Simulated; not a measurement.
# SrO (Fm-3m): H_O, q = −1, part 2 of 2

How does the lattice of SrO (Fm-3m) respond to H_O at charge −1, and which states lie at the filling edge? The model is a cell of 54 host atoms with 1 O taken out and 1 H put in.

Plane-wave PAW DFT, r2SCAN and PBEsol; relaxation and single points of a defect supercell at fixed charge in a uniform background.

So far: Set-up; Geometry, r2SCAN.

## Step 3: Single point

Level of this step: plane-wave PAW DFT, r2SCAN; single point of a charged defect supercell on the structure relaxed with r2SCAN; PAW set soft_1.

Defect states can disperse in a cell of this size, so the energy is taken again at a 2×2×2 shifted mesh, on the relaxed structure. This run also reports how far each state near the gap is spread.

The sampling is now a 2×2×2 shifted mesh.

qm1.point/input.yaml

```yaml
crystal:
  checkpoint: "../qm1.relax.run"
  host: checkpoint
total_charge: -1
basis:
  ecutwfc: 500
  xc_grid: 2
hamiltonian:
  xc: r2scan
  pseudopotentials: { kind: paw, paw: { folder: soft_1 } }
kpoints:
  mp_grid: { grid: [2, 2, 2], shift: [0.5, 0.5, 0.5] }
scf:
  occupations: { method: fermi_dirac, width: 0.01 }
  max_iter: 60
output:
  forces: true
  eigenvalues: true
  charged_corrections:
    epsilon: 3.86
    static_epsilon: 21.43
    defect_position: [0.666667, 0.666667, 0.333333]
  eigenstates: { localisation: true }
  populations: true
  band_densities: [{ bands: [v1, v1] }, { bands: [c1, c1] }]
  write_density: true
  write_potential: true
  volumetric_format: npy
  elf: true
checkpoint:
  read: "../qm1.relax.run"
  write: "../qm1.point.run"
  compress: false
  write_wavefunctions: false
  write_every: 100000
```

Command:

```bash
$ dft run input.yaml --threads 4 --pin off --max-ram 15073MiB --backend cpu --events-out ev --progress --plain --runs-dir out
```

Numbers of over 12 decimals in the logs are rounded to 6 here.

What it wrote:

```text
[...]
crystal.checkpoint: the structure is that of <dir>, a `relax` run, at its step 6: its result, under r2scan at a charge of -1 e; 54 atoms read, 0 with a starting moment; crystal.structure_sha256 for this input is
[...]
Crystal: 54 atoms, lattice volume = 927.516 Å³
Basis set: ecut = 500 eV, 23505 PW (Γ), exchange–correlation on 160×160×160 points (8 copies of the dense FFT grid, shifted against one another)
Bands: 268, of which v1, the nominal top of the filled ones, is band 214 counted from 1 (213 counted from 0)
Symmetry: 1 space group operations
[...]
k-points: 4 of 8 (time reversal used)
[...]
Stability of the state it starts from, as read at its close in the unpolarized treatment: not read negative (Ritz values of 1 − χ₀K, real part plus size of imaginary part, from 1.0 to 1.9, by its mixing steps under no symmetry)
[...]
SCF iter   8: F=-110863.252033 eV  HF=-110863.252033 eV  |F-HF|=2.79e-9  |Δ(HF+E_count)|=   1.36e-8  Δρ=9.06e-7  dr2=5.21e-9  dr2_τ=8.73e-10  ethr=2.34e-11  ⟨swp⟩=23.5  Hψ=10607  notcnv=0
SCF 1 converged in 8 iterations: F = -110863.252033 eV  dr2 = 5.21e-9
[...]
SCF converged after 8 iterations
Free energy (F): -110863.252033 eV
[...]
Internal energy: -110863.248029 eV  (E = F + TS)
E sigma→0 (E₀):  -110863.250031 eV
Entropy (-TS):   -0.004004 eV (-0.074 meV/atom)
Fermi energy:    11.674908 eV
[...]
--- Forces (eV/Å), atoms counted from 1 ---
  atom   1  Sr    -0.01751415     0.12101535    -0.10195762
  atom   2  O      0.02342426    -0.04123439     0.08523021
  [... 11 atoms left out ...]
  atom  14  O     -0.02580545     0.01391396     0.02070189
  [... 12 atoms left out ...]
  atom  27  Sr    -0.00263280     0.10202596    -0.06394336
  [... 3 atoms left out ...]
  atom  31  Sr     0.02963632    -0.05800581     0.06930024
  [... 1 atom left out ...]
  atom  33  Sr     0.04819220    -0.07569142    -0.00188429
  [... 4 atoms left out ...]
  atom  38  O     -0.05689891    -0.01774993     0.05287960
  [... 4 atoms left out ...]
  atom  43  Sr     0.07295403    -0.02922722    -0.02238129
  [... 1 atom left out ...]
  atom  45  Sr    -0.05605820     0.04622849    -0.04028724
  [... 3 atoms left out ...]
  atom  49  Sr    -0.00433723     0.00950832    -0.05505955
  atom  50  O      0.01207124    -0.03503158     0.01309192
  [... 1 atom left out ...]
  atom  52  H      0.00525299    -0.00100781    -0.00804013
  [... 2 atoms left out ...]
  max |Σ_I F_I| component: 3.27e-3 eV/Å
--- Charged-cell corrections in eV (Makov–Payne, q = -1.000 e, ε = 3.860 of the electrons, 21.430 with the ions) ---
[...]
E_corr1          = +0.552417  (monopole, q²α_M/2εL)
  F Makov-Payne    = n/a  (the rows are of the electrons' constant alone; dft place-levels tells what screens the charge)
[...]
--- Band table (eV) ---
[...]
[... further k-points left out ...]
--- Löwdin populations: 54 sites ---
  site symbol       q [e]
     0     Sr      8.3317
     1      O      7.3750
  [... 11 atoms left out ...]
    13      O      7.3738
  [... 12 atoms left out ...]
    26     Sr      8.3434
  [... 3 atoms left out ...]
    30     Sr      8.3421
  [... 1 atom left out ...]
    32     Sr      8.3437
  [... 4 atoms left out ...]
    37      O      7.3744
  [... 4 atoms left out ...]
    42     Sr      8.3410
  [... 1 atom left out ...]
    44     Sr      8.3418
  [... 3 atoms left out ...]
    48     Sr      8.3409
    49      O      7.3731
  [... 1 atom left out ...]
    51      H      1.6619
  [... 2 atoms left out ...]
  spilling = 0.022432 (of n_electrons = 428.000000)
--- Band densities, each state counted as filled ---
  window                                       electrons  max residual (eV)  cut levels
  bands: [v1, v1]                               2.000000             3.6e-9           0
  bands: [c1, c1]                               2.000000             3.7e-4           0
```

It took 2.2 min on 4 threads of Arm Neoverse V2, shared host; peak memory 5.6 GiB; 8.4 min of CPU time.

Under r2SCAN at a 2×2×2 shifted mesh the largest force component on this structure is 0.15 eV/Å, so it isn't at rest in these settings.

From eigenstates.tsv, first k-point; energies on the run's zero. The participation number counts the atoms that a state is spread over, of 54; bands count from 0.

| spin | band | energy (eV) | occupation | participation | largest share on | share |
| --- | --- | --- | --- | --- | --- | --- |
| both | 208 | 7.279 | 2.00 | 18.3 | O4 | 0.11 |
| both | 209 | 7.285 | 2.00 | 18.0 | O32 | 0.11 |
| both | 210 | 7.299 | 2.00 | 17.4 | O18 | 0.11 |
| both | 211 | 7.366 | 2.00 | 19.6 | O4 | 0.09 |
| both | 212 | 7.368 | 2.00 | 17.9 | O44 | 0.10 |
| both | 213 | 11.655 | 1.77 | 47.9 | Sr33 | 0.03 |
| both | 214 | 11.702 | 0.12 | 49.0 | Sr5 | 0.03 |
| both | 215 | 11.703 | 0.11 | 49.2 | Sr35 | 0.03 |
| both | 216 | 12.147 | 0.00 | 46.3 | H52 | 0.04 |
| both | 217 | 12.167 | 0.00 | 46.3 | H52 | 0.04 |
| both | 218 | 12.174 | 0.00 | 48.8 | Sr33 | 0.03 |

Löwdin populations of the atoms near the centre, and their excess over far atoms of the same element, which can also hold differences between inequivalent host sites (the log counts sites from 0):

| atom | distance from the centre (Å) | electrons | excess |
| --- | --- | --- | --- |
| H52 | 0.01 | 1.662 | - |
| Sr31 | 2.66 | 8.342 | 0.011 |
| Sr33 | 2.67 | 8.344 | 0.013 |
| Sr27 | 2.67 | 8.343 | 0.013 |
| Sr45 | 2.68 | 8.342 | 0.011 |
| Sr49 | 2.69 | 8.341 | 0.010 |
| Sr43 | 2.69 | 8.341 | 0.010 |
| O38 | 3.61 | 7.374 | 0.000 |

Electrostatic potential energy in the ac plane at fractional y = 0.667, through the centre, with atoms of O and H within 0.45 Å of it. With pseudopotentials it is smooth inside the atoms' cores, unlike the true potential.

Ten even steps from '0' (-27 eV) to '9' (12 eV), each cell a mean:
```
0179999995103999999720189999983
7799999999767999999997799999999
9999999999999999999999999999999
9999999999999999999999999999999
9999999999999999999999999999999
9999999999999999999999999999999
5999999972479999998336999999952
0289999970016999998200499999940
0069999995103999999610189999983
7689999999867999999986699999999
9999999999999999999999999999999
9999999999999999999999999999999
9999999999999999999999999999999
9999999999999999999999999999999
5999999972379999999889999999942
0399999970016999999723999999930
0169999995003999999964899999982
7689999999867999999999999999999
9999999999999999999999999999999
9999999999999999999999999999999
9999999999999999999999999999999
9999999999999999999999999999999
4899999973479999998325999999942
0389999960017999998200499999930
```
Columns run along a (10.9 Å; values clipped at the 3rd and 97th percentile), rows up along c (10.9 Å). Atoms in or near the plane, at fractional coordinates: O at (0.00, 0.00), O at (0.00, 0.33), O at (0.00, 0.67), O at (0.33, 0.00), O at (0.34, 0.33), O at (0.33, 0.67), O at (0.67, 0.00), H at (0.67, 0.33), O at (0.67, 0.67).

ELF in the ac plane at fractional y = 0.667, through the centre, with atoms of O and H within 0.45 Å of it. It is the smooth field of the valence electrons, not physical close to the nuclei.

Ten even steps from '_' (0.27 × 1e-1) to '@' (9.99 × 1e-1), each cell a mean:
```
**####++..____::**##****%%##--____..++####**####==..____--####
######++..______::++######**--______..==**######==..______--**
--====--..________..--==++==::__________::======::__________..
______________________________________________________________
______________..::....____________..::::..____________....::..
++::________::++****++--________..==******==..________--++****
##**--______::**########++..____..++##%%####**::______--##%%##
==####==____..++##**==**##++..____==####++++##**::____::**##++
++####**..____::**##****####--____..++##**++####==______--####
######**::______..++########--______..==########==..______--**
--++++--..__________--==++==::__________::==++==--__________..
__________________________..________________..________________
______________..::....______________....______________....::..
++::________::++****++--__________--##%%##==__________--******
##**--______::**%%######++..______++@@@@@@@@**..____..==##%%##
++##**--____..++##**==**##++..____--@@@@@@@@@@##..____--####++
++####++..____::**##****####--______++@@@@@@@@@@==____..==####
######++..______..++######**--________==%%@@@@@@==________--**
==++++--..__________--==++==::__________..==++==::__________..
______________________________________________________________
______________..::....____________..::::::____________..::::..
++::________::++****++--________..==**##**++::______..==**##**
##**--______::**%%######++..____..++########**::______==##%%##
==####--____..++##**==**##++..____==####==++##**::____--**##++
```
Columns run along a (10.9 Å), rows up along c (10.9 Å). Atoms in or near the plane, at fractional coordinates: O at (0.00, 0.00), O at (0.00, 0.33), O at (0.00, 0.67), O at (0.33, 0.00), O at (0.34, 0.33), O at (0.33, 0.67), O at (0.67, 0.00), H at (0.67, 0.33), O at (0.67, 0.67).

Valence density in the ac plane at fractional y = 0.667, through the centre, with atoms of O and H within 0.45 Å of it. It is the smooth field of the valence electrons, not physical close to the nuclei.

Ten steps, logarithmic in the rise over the least value, from '0' (0.0 e/Å³) to '9' (6.9 e/Å³), each cell a mean:
```
9863100147997420013689853100257
6653100013566421001246643100124
2322100001233210000012322100001
0010000000001100000000010000000
0000000111100000011110000001111
3100001344321000123442100012344
7521001367753100135776420012467
9852001369996310025899741001479
9863100147997420013689853100258
6653100013566421001356653100124
2332100001233210000012322100001
0011000000001100000000110000000
0000000111100000000000000001111
3100001244321000011211000012344
7421001367763100012343100012578
9752001369996310002465310002479
9863100147997420001345421001258
6653100013566421000123321000124
2332100001233210000001110000001
0111000000001100000000000000000
0000000111100000011110000001121
3200001344321000124443100012344
7521001367753100135787420012578
9852001369986310025899741002479
```
Columns run along a (10.9 Å), rows up along c (10.9 Å). Atoms in or near the plane, at fractional coordinates: O at (0.00, 0.00), O at (0.00, 0.33), O at (0.00, 0.67), O at (0.33, 0.00), O at (0.34, 0.33), O at (0.33, 0.67), O at (0.67, 0.00), H at (0.67, 0.33), O at (0.67, 0.67).

## Step 4: Single point, PBEsol

PBEsol on the same structure is run to see how far the result rests on the functional, though not on the errors that semilocal functionals share; the sampling changes too, to one point at (¼, ¼, ¼), so differences hold both changes.

The sampling is now one point at (¼, ¼, ¼).

qm1.pbesol/input.yaml

```yaml
crystal:
  checkpoint: "../qm1.relax.run"
  host: checkpoint
total_charge: -1
basis:
  ecutwfc: 420
  xc_grid: 2
hamiltonian:
  xc: pbesol
  pseudopotentials: { kind: paw, paw: { folder: soft_1 }, xc_functional: pbe }
kpoints:
  mp_grid: { grid: [1, 1, 1], shift: [0.25, 0.25, 0.25] }
scf:
  occupations: { method: fermi_dirac, width: 0.01 }
  max_iter: 60
output:
  forces: true
  eigenvalues: true
  charged_corrections:
    epsilon: 3.86
    static_epsilon: 21.43
    defect_position: [0.666667, 0.666667, 0.333333]
checkpoint:
  write: "../qm1.pbesol.run"
  compress: false
  write_wavefunctions: false
  write_every: 100000
```

What it wrote:

```text
[...]
Crystal: 54 atoms, lattice volume = 927.516 Å³
Basis set: ecut = 420 eV, 18149 PW (Γ), exchange–correlation on 150×150×150 points (8 copies of the dense FFT grid, shifted against one another)
Bands: 268, of which v1, the nominal top of the filled ones, is band 214 counted from 1 (213 counted from 0)
Symmetry: 1 space group operations
[...]
k-points: 1
[...]
SCF iter   1: F=—  HF=-108974.396862 eV  |F-HF|=—  |Δ(HF+E_count)|=         —  Δρ=1.08e-1  dr2=9.74e1  ethr=3.10e-3  ⟨swp⟩=11.0  Hψ=1555  notcnv=0  defer=16
[...]
SCF iter   5: F=—  HF=-108955.808966 eV  |F-HF|=—  |Δ(HF+E_count)|=   1.77e-2  Δρ=9.32e-4  dr2=6.79e-3  ethr=1.09e-5  ⟨swp⟩=4.0  Hψ=321  notcnv=0  defer=25
[...]
atom   1  Sr    -0.01113110     0.02667573    -0.01444958
  atom   2  O      0.00162272    -0.02055911    -0.00718326
  [... 11 atoms left out ...]
  atom  14  O     -0.00337267     0.00248446     0.00632097
  [... 12 atoms left out ...]
  atom  27  Sr    -0.00958921     0.02496999    -0.07335701
  [... 3 atoms left out ...]
  atom  31  Sr    -0.00219697    -0.07414717     0.01681529
  [... 1 atom left out ...]
  atom  33  Sr     0.06731845    -0.01268038     0.00675978
  [... 4 atoms left out ...]
  atom  38  O     -0.00837197    -0.00767017     0.01557874
  [... 4 atoms left out ...]
  atom  43  Sr    -0.04139880    -0.01207010    -0.00907641
  [... 1 atom left out ...]
  atom  45  Sr    -0.01595735     0.07259276    -0.00361003
  [... 3 atoms left out ...]
  atom  49  Sr    -0.00574448     0.00802584     0.04234879
  atom  50  O      0.00755816    -0.01363862     0.00008331
  [... 1 atom left out ...]
  atom  52  H      0.00553826    -0.00116433    -0.00794726
  [... 2 atoms left out ...]
  max |Σ_I F_I| component: 2.88e-6 eV/Å
[...]
E_corr1          = +0.552417  (monopole, q²α_M/2εL)
[...]
--- Band table (eV) ---
[...]
[key lines of the parts left out:]
SCF converged after 10 iterations
Free energy (F): -108955.808037 eV
Fermi energy:    11.226374 eV
```

Run time: 17 s. Hardware: 4 threads; peak memory 1.5 GiB; 65 s of CPU time.

Under PBEsol at one point at (¼, ¼, ¼) the largest force component on this structure is 0.07 eV/Å. Filled and empty levels lie 0.04 eV apart, against 0.03 eV under r2SCAN at the same k-points.

From the caveats of place-levels on the r2SCAN run of this state at a 2×2×2 shifted mesh, each cut to its opening words:

- charge −1: it parts from the run at its places by a charge that spreads by about 4.3 Å along one vector (1.5 Å or more is wide), by its potential at epsilon 3.86, taken [...]
- charge −1: a band-filling correction moves a carrier to the host's band edge, which changes its energy by -0.390 eV
- charge −1: its alignment with the host at atomic sites is doubtful: the cell is too small to show whether the defect's potential has decayed: take a larger one
- charge −1: the host's ions (past the first shell or, of a walk that freed a part, those that it held) aren't shown at rest: they stand up to 0.042 Å off their sites, 0.48 [...]

## Step 5: Outcome

```yaml
charge: −1
total_moment: none, the run has no spin polarisation
energy_gained_in_the_first_finished_relaxation_of_this_state_as_set_up: 0.74 eV, from the randomly displaced start
largest_displacement_from_the_ideal_sites_r2scan: 0.11 Å
neighbours_of_h52_r2scan: Sr 2.67, Sr 2.67, Sr 2.67, Sr 2.67, Sr 2.69, Sr 2.69 Å
move_of_h52_off_its_site: 0.01 Å
states_at_the_filling_edge: filled in part
```

What this shows: At charge −1 the cell relaxes by 0.74 eV from its start (a figure that depends in part on that start) in its first finished relaxation; after the last one (r2SCAN) atoms stand up to 0.11 Å from the ideal sites. place-levels (r2SCAN) holds charge −1 at 0 μB (lowest) and 2 μB (0.27 eV over the lowest), and puts (0/−1) at 3.86 eV (with band filling) above the valence top, with a gap of 3.80 eV. The energy fell by 0.745 eV from the randomly displaced start; against the sites as typed, Sr43 ends farthest off, by 0.11 Å, once the mean shift is taken out. Under r2SCAN at a 2×2×2 shifted mesh the largest force component on this structure is 0.15 eV/Å, so it isn't at rest in these settings. Against a neutral run at the same places, place-levels reads the difference in charge as wide (4.32 Å where it is widest against the cell, wide from 1.55 Å); the carrier so read can be that of either run. Under r2SCAN at a 2×2×2 shifted mesh, some levels at the filling edge are filled in part, under a smearing of 0.01 eV. Under r2SCAN at a 2×2×2 shifted mesh, the place-levels run that reads this state adds a band-filling term of -0.39 eV, which it does where it finds carriers beyond a band edge of the host. Limits: r2SCAN makes the gap too small and tends to spread out bound carriers; force components of up to 0.15 eV/Å remain in a run at the final settings.

[Logs are printed without paths, hosts, clocks, repeated set-up lines and the standing remarks that a program may print on its own settings, such as how far it seeks lower states.]

[Hosts, paths, dates, database ids (printed as entryN), source tags and the programs' standing remarks are cut or masked in the printed files.]

[A defect's name tells the site on which it was built; relaxed atoms can leave that site.]

[For some hosts the program warned that the k-mesh of the response run may be too coarse for force constants and the static dielectric constant; such warnings are not shown here.]
